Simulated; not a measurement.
# Li_i (8-fold void) (0) in a 104-atom cell of Li9S3N (Pm-3m)

How does the lattice of Li9S3N (Pm-3m) respond to Li_i (8-fold void) at charge 0, and which states lie at the filling edge? The model is a cell of 104 host atoms with 1 Li put in.

Method: plane-wave PAW DFT, PBEsol; relaxation and single points of a defect supercell.

### Step 1. Starting point

The cell holds 105 atoms: 73 Li, 24 S and 8 N. Its edges and angles: a = 10.909 Å, b = 10.909 Å, c = 10.909 Å, α = 90.0°, β = 90.0°, γ = 90.0°. It derives from Li9S3N (space group Pm-3m). Nearest the centre at fractional (0.000, 0.000, 0.250): Li105 at 0.00 Å, Li9 at 2.28 Å, Li53 at 2.28 Å, Li34 at 2.28 Å, Li81 at 2.28 Å, Li57 at 2.28 Å, Li30 at 2.28 Å, Li2 at 2.28 Å.

Screening for the image-charge correction: ε∞ = 4.54, ε0 = 11.18, from a response run on this crystal (DFPT, PBEsol) at that run's own cell.

The cell's shortest repeat is 10.9 Å.

The run is spin-polarised, with the moment locked to 1 μB.

### Step 2. Relaxation, PBEsol

Random displacements of about 0.05 Å break the site symmetry at the start, so that the relaxation can reach a distorted minimum if there is one. Forces are taken at one point at (¼, ¼, ¼). The electron count is odd, so at least one spin is unpaired; this run locks the moment at 1 μB.

Input file q0_M1.relax/input.yaml:

```yaml
crystal:
  lattice:
    - [5.45472802, 0.0, 0.0]
    - [0.0, 5.45472802, 0.0]
    - [0.0, 0.0, 5.45472802]
  atoms:
    - { symbol: Li, position: [0.78303726, 0.21696274, 0.78303726] }
    - { symbol: Li, position: [0.21696274, 0.21696274, 0.21696274] }
    - { symbol: Li, position: [0.78303726, 0.78303726, 0.78303726] }
    - { symbol: Li, position: [0.21696274, 0.78303726, 0.21696274] }
    - { symbol: Li, position: [0.78303726, 0.21696274, 0.21696274] }
    - { symbol: Li, position: [0.78303726, 0.78303726, 0.21696274] }
    - { symbol: Li, position: [0.5, 0.5, 0.5] }
    - { symbol: Li, position: [0.21696274, 0.78303726, 0.78303726] }
    - { symbol: Li, position: [0.21696274, 0.21696274, 0.78303726] }
    - { symbol: S, position: [0.5, 0.5, 0.0] }
    - { symbol: S, position: [0.0, 0.5, 0.5] }
    - { symbol: S, position: [0.5, 0.0, 0.5] }
    - { symbol: "N", position: [0.0, 0.0, 0.0] }
  supercell: [2, 2, 2]
  defects: [{ interstitial: { symbol: Li, position: [0.0, 0.0, 0.25] } }]
basis:
  ecutwfc: 420
  xc_grid: 2
hamiltonian:
  xc: pbesol
kpoints:
  mp_grid: { grid: [1, 1, 1], shift: [0.25, 0.25, 0.25] }
magnetization:
  spin_polarized: true
  initial_magnetization: 1
  spin_locking: { lock_magnetization: hard }
scf:
  occupations: { method: fixed }
  max_iter: 60
output:
  forces: true
  charged_corrections: { epsilon: 4.54, static_epsilon: 11.18 }
relax:
  f_tol: 0.02
  max_steps: 80
  random_displacement: { amplitude: 0.05, seed: 3866 }
checkpoint:
  write: "../q0_M1.relax.run"
  compress: false
  write_wavefunctions: true
  write_every: 100000
```

Launch:

```console
> dft run input.yaml --threads 4 --pin off --max-ram 7536MiB --backend cpu --events-out ev --progress --plain --runs-dir out
```

Numbers of over 12 decimals in the logs are rounded to 6 here.

Output:

```text
[... repeated set-up lines and file paths are left out, and long positions are rounded to six places ...]
Engine: dft, aarch64-unknown-linux-gnu
Pseudopotentials: kind: paw
Pseudopotential: Li, paw, valence charge 3, recommended cutoff 420 eV (normal), Li.paw
Pseudopotential: S, paw, valence charge 6, recommended cutoff 420 eV (normal), S.paw
Pseudopotential: N, paw, valence charge 5, recommended cutoff 420 eV (normal), N.paw
Functional definition: PBEsol
  exchange = pbesol_x
  correlation = pbesol_c
Crystal: 105 atoms, lattice volume = 1298.402 Å³
Basis set: ecut = 420 eV, 25413 PW (Γ), exchange–correlation on 150×150×150 points (8 copies of the dense FFT grid, shifted against one another)
Bands: 307, of which v1, the nominal top of the filled ones, is band 202 counted from 1 (201 counted from 0)
Symmetry: 1 space group operations
k-points: 1
Non-local potential: Li, projectors of the file, l = 0: 3, l = 1: 2, l = 2: 1
Non-local potential: S, projectors of the file, l = 0: 2, l = 1: 2, l = 2: 2
Non-local potential: N, projectors of the file, l = 0: 2, l = 1: 2, l = 2: 1
PAW form: soft (Blöchl's): semilocal exchange-correlation on the pseudo side does not see the compensation charge
PAW frozen core: S, regenerated for the run's functional, and the local potential with it (the file was generated under x = pbe(κ = 0.804, μ = 0.219515), c = pbe(β = 0.066725))
PAW frozen core: N, regenerated for the run's functional, and the local potential with it (the file was generated under x = pbe(κ = 0.804, μ = 0.219515), c = pbe(β = 0.066725))
PAW one-centre angular grid: Li, 110 points (default); XC on 64 Gauss nodes
PAW one-centre angular grid: S, 110 points (default); XC on 64 Gauss nodes
PAW one-centre angular grid: N, 110 points (default); XC on 64 Gauss nodes
Initial density: superposition of atomic densities (chi_scale 0.1, normalization cell, long waves kept (reshape's long-wave potential 0.10 eV rms))
Starting moments: Σ|m| = 1 μB on 105 of 105 sites
Initial wavefunctions: pseudopotential atomic-orbital guess
Functional: x = pbesol(κ = 0.804, μ = 0.123457), c = pbesol(β = 0.046)
SCF iter   1: F=—  HF=-39206.968646 eV  |F-HF|=—  |Δ(HF+E_count)|=         —  Δρ=2.09e-2 (↑2.00e-2 ↓2.09e-2)  dr2=5.16e1  dr2_m=2.42e-2  M=1.000 μB ∫|m|=1.001 μB  β_m=0.30  ethr=3.10e-3  ⟨swp⟩=6.0  Hψ=1856  notcnv=0  defer=202
preconditioner: auto → Resta (q_TF=auto, 2.245 Å⁻¹)  ε∞=3.3  [insulator: Δε(μ)=0.264 eV  Ē_g=10.905 eV  n_scr=250 (ndim 8)  ℏωp=16.4 eV  f_vac=0.000  ε∞_Penn≈3.3]
spin=Collinear: Resta preconditioning applied to the charge; magnetization (m = ρ↑ − ρ↓) channel mixes plain (no charge-response kernel on spin).
SCF iter   2: F=—  HF=-39196.666953 eV  |F-HF|=—  |Δ(HF+E_count)|=    1.03e1  Δρ=1.25e-2 (↑1.16e-2 ↓1.25e-2)  dr2=1.47e1  dr2_m=8.66e-3  M=1.000 μB ∫|m|=1.007 μB  β_m=0.43  ethr=3.10e-3  ⟨swp⟩=2.0  Hψ=898  notcnv=0  defer=201
SCF iter   3: F=—  HF=-39192.916344 eV  |F-HF|=—  |Δ(HF+E_count)|=    3.75e0  Δρ=6.35e-3 (↑6.03e-3 ↓6.35e-3)  dr2=2.92e0  dr2_m=1.73e-3  M=1.000 μB ∫|m|=1.046 μB  β_m=0.61  ethr=3.10e-3  ⟨swp⟩=2.5  Hψ=930  notcnv=0  defer=205
SCF iter   4: F=—  HF=-39192.098364 eV  |F-HF|=—  |Δ(HF+E_count)|=   8.18e-1  Δρ=1.24e-3 (↑1.24e-3 ↓1.21e-3)  dr2=9.72e-2  dr2_m=1.88e-4  M=1.000 μB ∫|m|=1.142 μB  β_m=0.68  ethr=7.26e-4  ⟨swp⟩=2.5  Hψ=658  notcnv=0  defer=206
SCF iter   5: F=—  HF=-39192.107749 eV  |F-HF|=—  |Δ(HF+E_count)|=   9.39e-3  Δρ=8.21e-4 (↑8.21e-4 ↓8.16e-4)  dr2=4.00e-2  dr2_m=4.50e-5  M=1.000 μB ∫|m|=1.173 μB  β_m=0.61  ethr=2.41e-5  ⟨swp⟩=2.0  Hψ=738  notcnv=0  defer=207
SCF iter   6: F=—  HF=-39192.103739 eV  |F-HF|=—  |Δ(HF+E_count)|=   4.01e-3  Δρ=2.85e-4 (↑2.65e-4 ↓2.85e-4)  dr2=3.23e-3  dr2_m=1.91e-5  M=1.000 μB ∫|m|=1.181 μB  β_m=0.71  ethr=9.93e-6  ⟨swp⟩=2.0  Hψ=627  notcnv=0  defer=207
SCF iter   7: F=—  HF=-39192.104048 eV  |F-HF|=—  |Δ(HF+E_count)|=   3.09e-4  Δρ=4.70e-5 (↑4.68e-5 ↓4.70e-5)  dr2=1.39e-4  dr2_m=1.77e-6  M=1.000 μB ∫|m|=1.191 μB  β_m=0.83  ethr=8.02e-7  ⟨swp⟩=2.0  Hψ=834  notcnv=0  defer=207
SCF iter   8: F=—  HF=-39192.104128 eV  |F-HF|=—  |Δ(HF+E_count)|=   8.06e-5  Δρ=3.06e-5 (↑3.06e-5 ↓3.02e-5)  dr2=6.20e-5  dr2_m=2.02e-7  M=1.000 μB ∫|m|=1.194 μB  β_m=0.71  ethr=3.46e-8  ⟨swp⟩=2.0  Hψ=623  notcnv=0  defer=207
SCF iter   9: F=—  HF=-39192.104121 eV  |F-HF|=—  |Δ(HF+E_count)|=   7.16e-6  Δρ=1.09e-5 (↑9.74e-6 ↓1.09e-5)  dr2=6.70e-6  dr2_m=6.28e-8  M=1.000 μB ∫|m|=1.195 μB  β_m=0.66  ethr=2.48e-9  ⟨swp⟩=2.0  Hψ=1501  notcnv=0
SCF iter  10: F=-39192.104121 eV  HF=-39192.104121 eV  |F-HF|=1.97e-8  |Δ(HF+E_count)|=   6.05e-7  Δρ=2.88e-6 (↑2.88e-6 ↓2.44e-6)  dr2=3.26e-7  dr2_m=1.90e-8  M=1.000 μB ∫|m|=1.195 μB  ethr=1.66e-9  ⟨swp⟩=3.0  Hψ=1231  notcnv=0
SCF 1 converged in 10 iterations: F = -39192.104121 eV  dr2 = 3.26e-7
  greatest PAW one-centre occupation: 1.000 electrons in one spin orbital (limit 2), on the Li atom at site 52 (counted from 0), in its partial waves of l = 0
relax step   1: F+E_penalty+E_count = -39192.10412058 eV  Δ(F+E_penalty+E_count) = +0.000e0 eV  max|allowed force component| = 1.267e0 eV/Å  Δτ_max = 0.0000 Å  (10 SCF iters, dr2 threshold 1.00e-5 eV, accepted)
[... the SCF cycles and remarks between the steps are left out from here to the last step ...]
relax step   2: F+E_penalty+E_count = -39193.19260599 eV  Δ(F+E_penalty+E_count) = -1.088e0 eV  max|allowed force component| = 4.834e-1 eV/Å  Δτ_max = 0.1323 Å  (6 SCF iters, dr2 threshold 1.00e-4 eV, accepted)
relax step   3: F+E_penalty+E_count = -39193.39355003 eV  Δ(F+E_penalty+E_count) = -2.009e-1 eV  max|allowed force component| = 6.502e-2 eV/Å  Δτ_max = 0.0808 Å  (6 SCF iters, dr2 threshold 1.46e-5 eV, accepted)
relax step   4: F+E_penalty+E_count = -39193.39882715 eV  Δ(F+E_penalty+E_count) = -5.277e-3 eV  max|allowed force component| = 4.103e-2 eV/Å  Δτ_max = 0.0309 Å  (10 SCF iters, accepted)
SCF iter   1: F=—  HF=-39193.404990 eV  |F-HF|=—  |Δ(HF+E_count)|=         —  Δρ=1.83e-4 (↑1.66e-4 ↓1.83e-4)  dr2=1.71e-3  dr2_m=4.34e-6  M=1.000 μB ∫|m|=1.203 μB  β_m=0.30  ethr=5.14e-6  ⟨swp⟩=5.0  Hψ=1007  notcnv=0  defer=207
SCF iter   2: F=—  HF=-39193.404818 eV  |F-HF|=—  |Δ(HF+E_count)|=   1.73e-4  Δρ=1.26e-4 (↑1.14e-4 ↓1.26e-4)  dr2=8.07e-4  dr2_m=2.51e-6  M=1.000 μB ∫|m|=1.203 μB  β_m=0.60  ethr=4.24e-7  ⟨swp⟩=1.0  Hψ=630  notcnv=0  defer=207
SCF iter   3: F=—  HF=-39193.404680 eV  |F-HF|=—  |Δ(HF+E_count)|=   1.38e-4  Δρ=3.89e-5 (↑3.82e-5 ↓3.89e-5)  dr2=1.10e-4  dr2_m=1.86e-7  M=1.000 μB ∫|m|=1.204 μB  β_m=0.55  ethr=2.00e-7  ⟨swp⟩=2.0  Hψ=623  notcnv=0  defer=200
SCF iter   4: F=—  HF=-39193.404659 eV  |F-HF|=—  |Δ(HF+E_count)|=   2.01e-5  Δρ=1.05e-5 (↑1.05e-5 ↓9.66e-6)  dr2=9.00e-6  dr2_m=4.66e-8  M=1.000 μB ∫|m|=1.204 μB  β_m=0.63  ethr=2.74e-8  ⟨swp⟩=2.0  Hψ=623  notcnv=0  defer=200
SCF iter   5: F=—  HF=-39193.403738 eV  |F-HF|=—  |Δ(HF+E_count)|=   9.21e-4  Δρ=4.05e-6 (↑3.75e-6 ↓4.05e-6)  dr2=6.01e-7  dr2_m=5.59e-9  M=1.000 μB ∫|m|=1.204 μB  β_m=0.80  ethr=2.23e-9  ⟨swp⟩=2.0  Hψ=623  notcnv=0  defer=200
iter 6 did not close the SCF: its close was put off for a magnetic moment that had not settled (scf_convergence_deferred on its scf_iter line)
SCF iter   6: F=-39193.403738 eV  HF=-39193.403738 eV  |F-HF|=1.49e-8  |Δ(HF+E_count)|=   1.23e-7  Δρ=8.46e-7 (↑7.89e-7 ↓8.46e-7)  dr2=3.95e-8  dr2_m=5.10e-10  M=1.000 μB ∫|m|=1.204 μB  β_m=0.80  ethr=2.48e-11  ⟨swp⟩=3.0  Hψ=1322  notcnv=0
SCF iter   7: F=-39193.403738 eV  HF=-39193.403738 eV  |F-HF|=2.06e-8  |Δ(HF+E_count)|=   9.79e-9  Δρ=7.00e-7 (↑7.00e-7 ↓6.58e-7)  dr2=2.81e-8  dr2_m=3.03e-10  M=1.000 μB ∫|m|=1.204 μB  ethr=9.81e-12  ⟨swp⟩=1.0  Hψ=1245  notcnv=0
SCF 5 converged in 7 iterations: F = -39193.403738 eV  dr2 = 2.81e-8
relax step   5: F+E_penalty+E_count = -39193.40373826 eV  Δ(F+E_penalty+E_count) = -4.911e-3 eV  max|allowed force component| = 9.737e-3 eV/Å  Δτ_max = 0.0079 Å  (7 SCF iters, accepted)
NSCF: frozen V_eff on 1 k-points
the band table was solved once a step of the walk had ended and its energy, with any forces and stress, was formed, with the checks that follow a solve (3008 applications of the Hamiltonian). They found nothing against the state; [...]
SCF converged after 7 iterations
Stability checked in part: among states of this total moment the steps that led to this state did not find it unstable. No probe was made; neither looks for a lower state of another moment (fixed_total_moment; see scf.lower_state_search)
Magnetization: 1.0000 μB (202.0000 up, 201.0000 down)
Absolute magnetization: 1.2031 μB (∫|ρ↑−ρ↓|, with the PAW one-centre terms)
Spin contamination: 0.0024 ħ² per cell (⟨S²⟩ above its minimum at these occupations)
Per-site moments (μB) at R_I (Å): [(0.00193177, 0.841112), (0.00120093, 0.838685), (0.00185005, 0.842670), [... 102 left out ...]
Free energy (F): -39193.403738 eV
Harris-Foulkes:  -39193.403738 eV  (|F-HF|=2.06e-8)
Internal energy: -39193.403738 eV  (E = F + TS)
E sigma→0 (E₀):  -39193.403738 eV
Fermi energy:    6.528240 (↑ 6.528240, ↓ 3.655911) eV
--- Per-component energies (eV) ---
  E_band       = -6007.319293
  E_kinetic    = 5279.583201
  E_local      = -12777.287462  (includes V_loc(G=0)·N_el)
  E_nonlocal   = -1367.695713
  E_hartree    = 3883.131467
  E_xc         = -3613.063593
  E_vxc        = -3784.096961  (∫ρ·V_xc dr)
  E_paw        = -16430.389875  (= ΣΔE_a)
  E_vpaw       = -1124.082526  (= ΣTr[D̂ρ^β])
  E_aug_tail   = 0.002035  (compensation charges beyond the density's cutoff)
  E_ewald      = -14169.395372
  E_core_change = 1.711574  (= ΣΔE_core)
  E_smearing   = -0.000000  (= −TS)
  E_closure    = 0.000000  (closes the sum)
  Σ components = -39193.403738   (vs F -39193.403738, Δ=0.00e0)
--- Forces (eV/Å), atoms counted from 1 ---
  atom   1  Li    -0.00170765     0.00058586    -0.00002164
  atom   2  Li    -0.00010597    -0.00021746    -0.00041883
  [... 6 atoms left out ...]
  atom   9  Li     0.00073639     0.00138128    -0.00048200
  [... 20 atoms left out ...]
  atom  30  Li     0.00276360    -0.00030066     0.00122705
  [... 3 atoms left out ...]
  atom  34  Li     0.00486100    -0.00078600    -0.00062387
  [... 2 atoms left out ...]
  atom  37  S     -0.00453352    -0.00046398     0.00141924
  [... 15 atoms left out ...]
  atom  53  Li    -0.00116329    -0.00062852     0.00065444
  [... 3 atoms left out ...]
  atom  57  Li    -0.00043845     0.00080233    -0.00300604
  [... 23 atoms left out ...]
  atom  81  Li    -0.00188993    -0.00057456     0.00253538
  [... 2 atoms left out ...]
  atom  84  Li    -0.00032523    -0.00249340    -0.00341758
  [... 20 atoms left out ...]
  atom 105  Li    -0.00137278     0.00264298    -0.00373466
  max |Σ_I F_I| component: 3.91e-6 eV/Å
--- Band table (eV) ---
  k-point 0 ↑: bands = ["-41.5522", "-41.5512", "-41.5465", "-41.5452", [... 299 left out ...] "11.8171", "11.8334", "11.8522", "11.8985"]
  k-point 0 ↓: bands = ["-41.5523", "-41.5514", "-41.5466", "-41.5453", [... 299 left out ...] "11.8664", "11.8842", "11.8884", "11.9190"]
--- Relaxed structure (5 steps of the walk, 5 accepted, 0 SCFs on fresh bases) ---
  F+E_penalty+E_count = -39193.40373826 eV   max|allowed force component| = 9.737e-3 eV/Å
  atoms:
    - { symbol: Li, position: [0.392314, 0.108370, 0.391668] }
    - { symbol: Li, position: [0.115075, 0.113072, 0.096239] }
    [... 6 atoms left out ...]
    - { symbol: Li, position: [0.115229, 0.112691, 0.403774] }
    [... 20 atoms left out ...]
    - { symbol: Li, position: [0.113716, 0.885646, 0.095587] }
    [... 3 atoms left out ...]
    - { symbol: Li, position: [0.114473, 0.886048, 0.403739] }
    [... 2 atoms left out ...]
    - { symbol: S, position: [0.000154, 0.758967, 0.249590] }
    [... 15 atoms left out ...]
    - { symbol: Li, position: [0.886632, 0.114005, 0.403945] }
    [... 3 atoms left out ...]
    - { symbol: Li, position: [0.885937, 0.113396, 0.096069] }
    [... 23 atoms left out ...]
    - { symbol: Li, position: [0.885314, 0.886490, 0.403305] }
    [... 2 atoms left out ...]
    - { symbol: Li, position: [0.885266, 0.886951, 0.096008] }
    [... 20 atoms left out ...]
    - { symbol: Li, position: [0.000410, -0.000279, 0.250136] }
```

Run time: 4 min. Hardware: 4 threads of Arm Neoverse V1, shared host; peak memory 4 GiB; 16 min of CPU time.

The steps of the relaxation:

| step | energy less that of the first step (eV) | largest force component (eV/Å) |
| --- | --- | --- |
| 1 | 0.0000 | 1.2670 |
| 2 | -1.0885 | 0.4834 |
| 3 | -1.2894 | 0.0650 |
| 4 | -1.2947 | 0.0410 |
| 5 | -1.2996 | 0.0097 |

The atoms that moved most (Å, from the sites as typed, ahead of the random displacement, the mean shift of all atoms taken out):

| atom | dx | dy | dz | length |
| --- | --- | --- | --- | --- |
| Li30 | 0.055 | -0.062 | -0.139 | 0.161 |
| Li53 | -0.056 | 0.062 | 0.138 | 0.161 |
| Li9 | 0.071 | 0.048 | 0.136 | 0.161 |
| Li34 | 0.063 | -0.057 | 0.135 | 0.160 |
| Li84 | -0.071 | -0.048 | -0.134 | 0.159 |
| Li57 | -0.063 | 0.056 | -0.133 | 0.158 |
| Li2 | 0.070 | 0.052 | -0.132 | 0.158 |
| Li81 | -0.070 | -0.053 | 0.131 | 0.157 |

The largest force component ends at 0.0097 eV/Å, within the tolerance of 0.02 eV/Å. The energy fell by 1.30 eV, counted from the randomly displaced start.

Neighbours of Li105 at the end:

| atom | distance (Å) |
| --- | --- |
| Li34 | 2.428 |
| Li81 | 2.428 |
| Li9 | 2.428 |
| Li53 | 2.431 |
| Li2 | 2.432 |
| Li84 | 2.433 |
| Li30 | 2.433 |
| Li57 | 2.434 |

(Continued in part 2 of 2.)

[Logs are printed without paths, hosts, clocks, repeated set-up lines and the standing remarks that a program may print on its own settings, such as how far it seeks lower states.]

[Hosts, paths, dates, database ids (printed as entryN), source tags and the programs' standing remarks are cut or masked in the printed files.]

[A defect's name tells the site on which it was built; relaxed atoms can leave that site.]

[For some hosts the program warned that the k-mesh of the response run may be too coarse for force constants and the static dielectric constant; such warnings are not shown here.]
